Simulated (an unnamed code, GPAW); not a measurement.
# Polarisability and absorbance of two-dimensional WS2 (model structure), part 2 of 2

A sheet has no bulk dielectric constant, so the results for WS2 (model structure) are given per area. The cell was made here by substitution or stacking, whether or not such a phase is known. The cell is first relaxed with the unnamed code.

GPAW 26.7.0; DFT, LDA, plane-wave PAW (GPAW data sets), scalar-relativistic, RPA, optical limit.

So far: The structure; Relaxation.

## 3. Ground state

The self-consistent density comes first; it also tells whether there is a gap, which decides the occupations and the need for a Drude term.

This step: DFT, LDA, plane-wave PAW (GPAW data sets), scalar-relativistic, ground state (GPAW 26.7.0).

The cell differs from the one that the last finished run ended in (c 30.184 → 19.130 Å).

File gs.py:

```python
from ase import Atoms
from ase.dft.bandgap import bandgap
from gpaw import GPAW, PW, FermiDirac

atoms = Atoms(['W', 'S', 'S'],
              cell=[[3.125306313551, 0.000000000000, 0.000000000000],
                    [-1.562653156775, 2.706594662143, 0.000000000000],
                    [0.000000000000, 0.000000000000, 19.130296000000]],
              scaled_positions=[[0.000000000000, 0.000000000000, 0.500000000000],
                                [0.666666666667, 0.333333333333, 0.418429732400],
                                [0.666666666667, 0.333333333333, 0.581570267600]],
              pbc=[True, True, False])
atoms.calc = GPAW(mode=PW(400), xc='LDA', kpts={'size': (8, 8, 1), 'gamma': True},
                  occupations=FermiDirac(0.05), maxiter=150, txt='gs.txt')
print('energy (eV)', atoms.get_potential_energy())
print('Fermi level (eV)', atoms.calc.get_fermi_level())
print('valence electrons', atoms.calc.get_number_of_electrons())
print('gap (eV)', bandgap(atoms.calc, output=None)[0])
print('direct gap (eV)', bandgap(atoms.calc, direct=True, output=None)[0])
atoms.calc.write('gs.gpw')
```

Command:

```console
> OMP_NUM_THREADS=1 python gs.py
```

Numbers of over 12 decimals in the logs are rounded to 6 here.

What it wrote:

```text
__  _  _
 | _ |_)|_||  |
 |__||  | ||/\| - 26.7.0

Versions:
  Python: 3.12.14
  ASE:    3.29.0
  Numpy:  2.5.5
  Scipy:  1.18.1
  Libxc:  7.0.0

Input parameters:
  mode=PW(ecut=400.0),
  kpts=MonkhorstPack(size=(8, 8, 1), gamma=True),
  maxiter=150,
  occupations=Occupations(name='fermi-dirac', width=0.05, fixmagmom=False),
  xc=XC(name='LDA')

Diagonalizing LCAO Hamiltonian
Converting LCAO to pw mode

            S

       W

            S

Atoms  # Å, Bohr magnetons
|   | symbol |        x |        y |         z |    initial magnetic moments |
| 0 |      W | 0.000000 | 0.000000 |  9.565148 | ( 0.0000,  0.0000,  0.0000) |
| 1 |      S | 1.562653 | 0.902198 |  8.004685 | ( 0.0000,  0.0000,  0.0000) |
| 2 |      S | 1.562653 | 0.902198 | 11.125611 | ( 0.0000,  0.0000,  0.0000) |

Unit cell  # Å
| periodic |         x |        y |         z |   lengths |     angles |
|      yes |  3.125306 | 0.000000 |  0.000000 |  3.125306 |  90.000000 |
|      yes | -1.562653 | 2.706595 |  0.000000 |  3.125306 |  90.000000 |
|       no |  0.000000 | 0.000000 | 19.130296 | 19.130296 | 120.000000 |

Number of symmetries: 12
Symmetry operations  # r_c * U_cc + t_c -> r_c
|    | kind |            matrix            |
|  0 |  σ   |  1, 1, 0,  0,-1, 0,  0, 0, 1 |
|  1 |  C2  |  1, 1, 0,  0,-1, 0,  0, 0,-1 |
|  2 |  E   |  1, 0, 0,  0, 1, 0,  0, 0, 1 |
|  3 |  σ   |  1, 0, 0,  0, 1, 0,  0, 0,-1 |
|  4 |  C3  |  0, 1, 0, -1,-1, 0,  0, 0, 1 |
|  5 |  S3  |  0, 1, 0, -1,-1, 0,  0, 0,-1 |
|  6 |  σ   |  0,-1, 0, -1, 0, 0,  0, 0, 1 |
|  7 |  C2  |  0,-1, 0, -1, 0, 0,  0, 0,-1 |
|  8 |  σ   | -1, 0, 0,  1, 1, 0,  0, 0, 1 |
|  9 |  C2  | -1, 0, 0,  1, 1, 0,  0, 0,-1 |
| 10 |  C3  | -1,-1, 0,  1, 0, 0,  0, 0, 1 |
| 11 |  S3  | -1,-1, 0,  1, 0, 0,  0, 0,-1 |

BZ-sampling:
  Number of BZ points: 64
  Number of IBZ points: 10

  Monkhorst-Pack size: [8, 8, 1]
  Monkhorst-Pack shift: [0.0625, 0.0625, 0.0]

K-points  # in reciprocal-cell coordinates
|   |                                coordinates |     weight |
| 0 | (  0.00000000,   0.00000000,   0.00000000) | 0.01562500 |
| 1 | (  0.12500000,   0.00000000,   0.00000000) | 0.09375000 |
| 2 | (  0.25000000,  -0.12500000,   0.00000000) | 0.09375000 |
| 3 | (  0.25000000,   0.00000000,   0.00000000) | 0.09375000 |
| 4 | (  0.37500000,  -0.12500000,   0.00000000) | 0.18750000 |
| 5 | (  0.37500000,   0.00000000,   0.00000000) | 0.09375000 |
| 6 | (  0.37500000,   0.37500000,   0.00000000) | 0.09375000 |
| 7 | (  0.50000000,   0.25000000,   0.00000000) | 0.09375000 |
| 8 | (  0.50000000,   0.37500000,   0.00000000) | 0.18750000 |
| 9 | (  0.50000000,   0.50000000,   0.00000000) | 0.04687500 |

Plane wave coefficients: 2961
Cutoff: 400.0 eV

Spin-components: 1 (collinear spins)
Bands:           20
Projectors:      16
Spin-degeneracy: 2
Datatype:        complex128

Parallelization:
  kpt:    1
  domain: 1
  band:   1

Density:
  Valence electrons: 26.0
  Components: 1
  Grid points: [15 15 90]
  Charge: 0.0  # |e|

Potential:
  Grid points: [15 15 90]

species:
  W:
    name:    Tungsten
    id:
    Z:       74.0
    valence: 14
    core:    60
    charge:  0.0  # [|e|]
    compensation charges:
      type: gauss
      rc: 0.40  # [Å]
      lmax: 2
    cutoffs:
      filter: 2.36  # [Å]
      core: 3.02  # [Å]
    projectors
    | kind |    occ | energy [eV] | rcut [Å] |
    |   5s |  2.000 |     -79.053 |    1.344 |
    |   6s |  2.000 |      -5.886 |    1.344 |
    |   5p |  6.000 |     -43.417 |    1.355 |
    |   6p |  0.000 |      -1.469 |    1.355 |
    |   5d |  4.000 |      -4.693 |    1.228 |
    |    d |        |      22.518 |    1.228 |

    Using partial waves for W as LCAO basis

  S:
    name:    Sulfur
    id:
    Z:       16.0
    valence: 6
    core:    10
    charge:  0.0  # [|e|]
    compensation charges:
      type: gauss
      rc: 0.24  # [Å]
      lmax: 2
    cutoffs:
      filter: 1.77  # [Å]
      core: 1.66  # [Å]
    projectors
    | kind |    occ | energy [eV] | rcut [Å] |
    |   3s |  2.000 |     -17.278 |    0.974 |
    |   3p |  4.000 |      -7.106 |    0.979 |
    |    s |        |       9.933 |    0.974 |
    |    p |        |      20.105 |    0.979 |
    |    d |        |       0.000 |    0.900 |

    Using partial waves for S as LCAO basis

Reference energy: -460165.274101  # eV

eigensolver:
  PPCG
  Converge bands: occupied
  niter=2

density mixing:
  MSR1-Mixer
  Pratt-step length: 0.05
  Maximum mixing coefficient: 0.75
  Old densities: 10
  SVD Regularization: 0.005
  Good broyden scale: 1.0
  Trust region scale: 1.0
  Backstep threshold: 4.0
  History deletion threshold: 6.0
  Fourier metric: weight=20.0, sigma=0.015

occupation numbers:
  Fermi-Dirac:
    width: 0.0500  # eV

poisson solver:
  ecut: 3200.0  # eV

xc functional:
  name: None

convergence criteria:
- Maximum [total energy] change in last 3 cyles: 0.0005 eV / valence electron
- Maximum integral of absolute [dens]ity change: 0.0001 electrons / valence electron
- Maximum integral of absolute [eigenst]ate change: 4e-08 eV^2 / valence electron
maximum number of iterations: 150

SCF iterations
|iter     |      energy | eigst |  dens |
|iter:   1||  -25.197283 | +0.24 |       |
|iter:   2||  -25.172861 | -1.26 | -1.19 |
|iter:   3||  -24.911430 | -1.15 | -1.22 |
|iter:   4||  -24.932561 | -1.42 | -1.63 |
|iter:   5||  -24.827322 | -2.01 | -1.57 |
|iter:   6||  -24.825295 | -3.34 | -2.03 |
|iter:   7||  -24.825311c| -4.20 | -2.91 |
|iter:   8||  -24.825308c| -4.92 | -3.54 |
|iter:   9||  -24.825309c| -5.44 | -4.32c|
|iter:  10||  -24.825309c| -5.94 | -4.89c|
|iter:  11||  -24.825309c| -6.32 | -5.30c|
|iter:  12||  -24.825309c| -6.76 | -5.84c|
|iter:  13||  -24.825309c| -7.09 | -6.48c|
|iter:  14||  -24.825309c| -7.45c| -6.99c|

Converged in 14 steps
Energy contributions relative to reference atoms: (reference = -460165.274101)

Energy contributions:
  Kinetic:          20.690013
  Coulomb:         -21.599392
  Zero:             -0.026410
  External:          0.000000
  Xc:              -23.889519
  Entropy:          -0.000000
  Spinorbit:         0.000000
  ----------------------------
  Free energy:     -24.825309
  Extrapolated:    -24.825309

dipole moment: (-2.195252, -12.195761, 0.000022)  # |e|*Ang

Fermi level: -0.455
Eigenvalues  # (at kpt = [0.000, 0.000, 0.000])
| band index |      eig [eV] | occ [0-2] |
|          0 |       -75.053 |     2.000 |
|        ... |               |           |
|          5 |       -14.587 |     2.000 |
|          6 |        -7.928 |     2.000 |
|          7 |        -4.266 |     2.000 |
|          8 |        -4.266 |     2.000 |
|          9 |        -3.602 |     2.000 |
|         10 |        -2.952 |     2.000 |
|         11 |        -2.952 |     2.000 |
|         12 |        -1.549 |     2.000 |
|         13 |         1.658 |     0.000 |
|         14 |         1.658 |     0.000 |
|         15 |         1.856 |     0.000 |
|         16 |         1.856 |     0.000 |
|         17 |         3.818 |     0.000 |
|         18 |         4.202 |     0.000 |
|         19 |         4.403 |     0.000 |

Gap: 2.328 eV
Transition (v -> c):
  (s=0, k=0, n=12, [0.00, 0.00, 0.00]) -> (s=0, k=4, n=13, [0.38, -0.12, 0.00])
Direct/indirect transitions are different
Direct gap: 2.454 eV
Transition at: (s=0, k=6, n=12, [0.38, 0.38, 0.00])
vacuum-level: 4.551  # V

--- standard output ---
energy (eV) -24.825309
Fermi level (eV) -0.455030
valence electrons 26.0
gap (eV) 2.328182
direct gap (eV) 2.454142
```

Numbers from this step:

| Quantity | Value |
| --- | --- |
| energy | -24.83 eV |
| Fermi energy | -0.4550 eV |
| gap on the k-mesh | 2.328 eV |
| direct gap on the mesh | 2.454 eV |
| electrons | 26 |

There is a gap, 2.33 eV on this mesh (points off the mesh can give less), so no carriers' term is needed.

## 4. Bands for the response

The response needs many more empty bands than the density does.

This step: DFT, LDA, plane-wave PAW (GPAW data sets), scalar-relativistic, bands at fixed density (GPAW 26.7.0).

File nscf.py:

```python
from ase.dft.bandgap import bandgap
from gpaw import GPAW, FermiDirac

calc = GPAW('gs.gpw').fixed_density(kpts={'size': (24, 24, 1), 'gamma': True}, nbands=51, convergence={'bands': 45},
                                    occupations=FermiDirac(0.001), txt='nscf.txt')
print('gap (eV)', bandgap(calc, output=None)[0])
print('direct gap (eV)', bandgap(calc, direct=True, output=None)[0])
print('top band over the Fermi level (eV)', min(calc.get_eigenvalues(kpt=k)[44] for k in range(len(calc.get_ibz_k_points()))) - calc.get_fermi_level())
calc.write('full.gpw', mode='all')
```

Command:

```console
> OMP_NUM_THREADS=1 python nscf.py
```

What it wrote:

```text
Diagonalizing LCAO Hamiltonian
Converting LCAO to pw mode
convergence criteria:
- Maximum integral of absolute [eigenst]ate change: 4e-08 eV^2 / valence electron
maximum number of iterations: 150

SCF iterations
|iter     |      energy | eigst |  dens |
|iter:   1||             | +3.30 |       |
|iter:   2||             | +1.96 |       |
|iter:   3||             | +1.00 |       |
|iter:   4||             | -0.06 |       |
|iter:   5||             | -1.06 |       |
|iter:   6||             | -1.94 |       |
|iter:   7||             | -2.73 |       |
|iter:   8||             | -3.47 |       |
|iter:   9||             | -4.17 |       |
|iter:  10||             | -4.84 |       |
|iter:  11||             | -5.46 |       |
|iter:  12||             | -6.05 |       |
|iter:  13||             | -6.54 |       |
|iter:  14||             | -7.03 |       |
|iter:  15||             | -7.37 |       |
|iter:  16||             | -7.76c|       |
SCF steps: 16
  __  _  _
 | _ |_)|_||  |
 |__||  | ||/\| - 26.7.0

Versions:
  Python: 3.12.14
  ASE:    3.29.0
  Numpy:  2.5.5
  Scipy:  1.18.1
  Libxc:  7.0.0

Input parameters:
  mode=PW(ecut=400.0),
  convergence={'bands': 45},
  gpts=array([15, 15, 90]),
  kpts=MonkhorstPack(size=(24, 24, 1), gamma=True),
  maxiter=150,
  nbands=51,
  occupations=Occupations(name='fermi-dirac', width=0.001, fixmagmom=False),
  parallel={},
  xc=XC(name='LDA')

--- standard output ---
gap (eV) 1.988096
direct gap (eV) 1.988096
top band over the Fermi level (eV) 17.453749
```

Read-outs, printed or worked out from the files:

- gap on the k-mesh: 1.988 eV
- direct gap on the mesh: 1.988 eV

## 5. Dielectric function, RPA

Transitions between filled and empty bands, summed over the zone, give the optical response, so mesh, band count and broadening shape it.

The induced potential is part of this response.

This step: DFT, LDA, plane-wave PAW (GPAW data sets), scalar-relativistic, RPA, optical limit (GPAW 26.7.0).

File df.py:

```python
from gpaw.response.df import DielectricFunction

df = DielectricFunction('full.gpw', frequencies={'type': 'nonlinear', 'domega0': 0.03, 'omega2': 8},
                        ecut=80,
                        eta=0.15,
                        nbands=45,
                        truncation='2D',
                        txt='df.txt')
for direction in ['x', 'z']:
    df.get_polarizability(xc='RPA', direction=direction, filename=f'df_{direction}.csv')
```

Command:

```console
> OMP_NUM_THREADS=1 python df.py
```

What it wrote:

```text
Using integrator: PointIntegrator
NonLinearFrequencyDescriptor(from 0.000 to 98.221 eV, 539 points)
Nonperiodic BCs:  [False False  True]
Using integrator: PointIntegrator
NonLinearFrequencyDescriptor(from 0.000 to 98.221 eV, 539 points)
Nonperiodic BCs:  [False False  True]

Calculating chi0 body with:
    Ground state adapter containing:
    Number of spins: 1
    Number of kpoints: 576
    Number of irreducible kpoints: 61
    Number of completely occupied states: 13
    Number of partially occupied states: 13

    Linear response parametrization:
    q_c: [0.0, 0.0, 0.0]
    Number of frequency points: 539
    Planewave cutoff: 80.0
    Number of bands: 45
    Number of planewaves: 255
    Broadening (eta): 0.15

Integrating chi0 body.

Symmetries of q_c:
    Direct symmetries (Uq -> q): 12
    Indirect symmetries (TUq -> q): 12
In total 24 allowed symmetries.

61 groups of equivalent kpoints. 89.409722% reduction.

Integral kind: spectral function

Calculating chi0 optical extensions with:
    Ground state adapter containing:
    Number of spins: 1
    Number of kpoints: 576
    Number of irreducible kpoints: 61
    Number of completely occupied states: 13
    Number of partially occupied states: 13

    Linear response parametrization:
    Number of frequency points: 539
    Planewave cutoff: 80.0
    Number of bands: 45
    Number of planewaves: 255
    Broadening (eta): 0.15
Integrating chi0 head and wings.

Symmetries of q_c:
    Direct symmetries (Uq -> q): 12
    Indirect symmetries (TUq -> q): 12
In total 24 allowed symmetries.

61 groups of equivalent kpoints. 89.409722% reduction.

Integral kind: spectral function wings
```

This step gave:

- static polarisability along x: 5.43 Å
- strongest absorbance peak: 4.196 eV
- peak absorbance: 17.80 %

The absorbance of the free sheet, E ∥ x has structure finer than the step of the table below, so its rows give means over 0.5 eV, whole bins alone (the curve runs from 0 to 17.4 eV). Peaks (eV: height): 3.38: 16.5, 4.20: 17.8, 11.48: 12.0.

Values under the direct gap are tails of Lorentzian lines. Table of absorbance of the free sheet, E ∥ x by photon energy; means over each step:

```csv
photon energy (eV),"absorbance of the free sheet, E ∥ x (%)"
0.5,0.0199
1.0,0.0903
1.5,0.315
2.0,1.76
2.5,4.17
3.0,11.8
3.5,15.4
4.0,15.5
4.5,15.8
5.0,15.2
5.5,13.6
6.0,13.4
6.5,13.6
7.0,14.4
7.5,12.9
8.0,9.77
8.5,10.1
9.0,10.5
9.5,9.36
10.0,10.6
10.5,10.9
11.0,10.9
11.5,11.3
12.0,9.45
12.5,9.09
13.0,8.21
13.5,8.21
14.0,7.62
14.5,6.79
15.0,6.30
15.5,5.93
16.0,5.71
16.5,5.66
17.0,4.50
```

The Im polarisability per area has structure finer than the step of the table below, so its rows give means over 0.5 eV, whole bins alone (the curve runs from 0 to 17.4 eV). Peaks (eV: height): E ∥ x 3.38: 9.28, 4.20: 8.20; E ∥ z 17.17: 0.246.

Values under the direct gap are tails of Lorentzian lines. Table of Im polarisability per area by photon energy; means over each step:

```csv
photon energy (eV),E ∥ x (Å),E ∥ z (Å)
0.5,0.0571,1.9e-4
1.0,0.138,3.9e-4
1.5,0.322,6.2e-4
2.0,1.37,9.0e-4
2.5,2.73,0.00136
3.0,7.07,0.00310
3.5,8.31,0.00811
4.0,7.29,0.0113
4.5,6.64,0.0109
5.0,5.68,0.0146
5.5,4.52,0.0215
6.0,4.06,0.0418
6.5,3.83,0.0346
7.0,3.82,0.0418
7.5,3.13,0.0478
8.0,2.14,0.0591
8.5,2.07,0.0672
9.0,2.06,0.0702
9.5,1.71,0.0734
10.0,1.87,0.0782
10.5,1.84,0.0791
11.0,1.75,0.0653
11.5,1.75,0.0736
12.0,1.37,0.0912
12.5,1.26,0.120
13.0,1.09,0.124
13.5,1.04,0.122
14.0,0.929,0.127
14.5,0.793,0.146
15.0,0.706,0.152
15.5,0.640,0.161
16.0,0.596,0.177
16.5,0.573,0.198
17.0,0.437,0.237
```

Re polarisability per area against photon energy:

```csv
photon energy (eV),E ∥ x (Å),E ∥ z (Å)
0.0,5.43,0.372
0.5,5.52,0.373
1.0,5.82,0.374
1.5,6.48,0.375
2.0,7.79,0.378
2.5,8.48,0.382
3.0,8.25,0.387
3.5,3.09,0.392
4.0,3.29,0.392
4.5,0.718,0.397
5.0,-0.476,0.406
5.5,-0.699,0.419
6.0,-0.585,0.415
6.5,-0.387,0.407
7.0,-0.979,0.422
7.5,-1.45,0.426
8.0,-1.47,0.432
8.5,-0.844,0.427
9.0,-1.03,0.421
9.5,-0.960,0.435
10.0,-0.649,0.431
10.5,-0.984,0.422
11.0,-0.842,0.446
11.5,-1.08,0.464
12.0,-1.05,0.490
12.5,-1.18,0.485
13.0,-1.09,0.469
13.5,-1.04,0.482
14.0,-1.03,0.512
14.5,-1.03,0.502
15.0,-0.930,0.521
15.5,-0.894,0.538
16.0,-0.831,0.545
16.5,-0.875,0.583
17.0,-0.868,0.582
```

## 6. Outcome

```yaml
static_polarisability_along_x: 5.43 Å
strongest_absorbance_peak: 4.20 eV
peak_absorbance: 17.8 %
```

At this level (LDA, RPA) the WS2 sheet has a static in-plane polarisability of 5.43 Å and absorbs 3.0 % of green light at normal incidence. In the base run the highest peak of the absorbance is 17.8 % of normally incident light, at 4.20 eV (E ∥ x, up to 17 eV). On the mesh the gap is 1.99 eV and the least direct gap 1.99 eV. Excitons and phonon-assisted transitions are missing; LDA gaps are as a rule too small, which pulls the onset down and the polarisability up. Spin-orbit coupling is left out although heavy atoms are present. The sum runs over mesh points, so small or evenly spaced maxima can still be ripples of the mesh. The curves end at 17 eV, about where the summed bands run out. GPAW gives the polarisability directly, with the Coulomb interaction cut off across the sheet. In this version of GPAW the matrix elements of the optical limit are incomplete, which can lower ε − 1 by up to a tenth where first-row anions or d states rule, and shift it by more in d metals. Besides steps told in other documents, this task had 1 run with a known fault of program or setting; those not told in a step above aren't shown.

[Machine, clock and banner lines and Python warnings are left out of the logs.]

[Logs are printed without paths, hosts, clocks, repeated set-up lines and the standing remarks that a program may print on its own settings, such as how far it seeks lower states.]

[Hosts, paths, dates, database ids (printed as entryN), source tags and the programs' standing remarks are cut or masked in the printed files.]
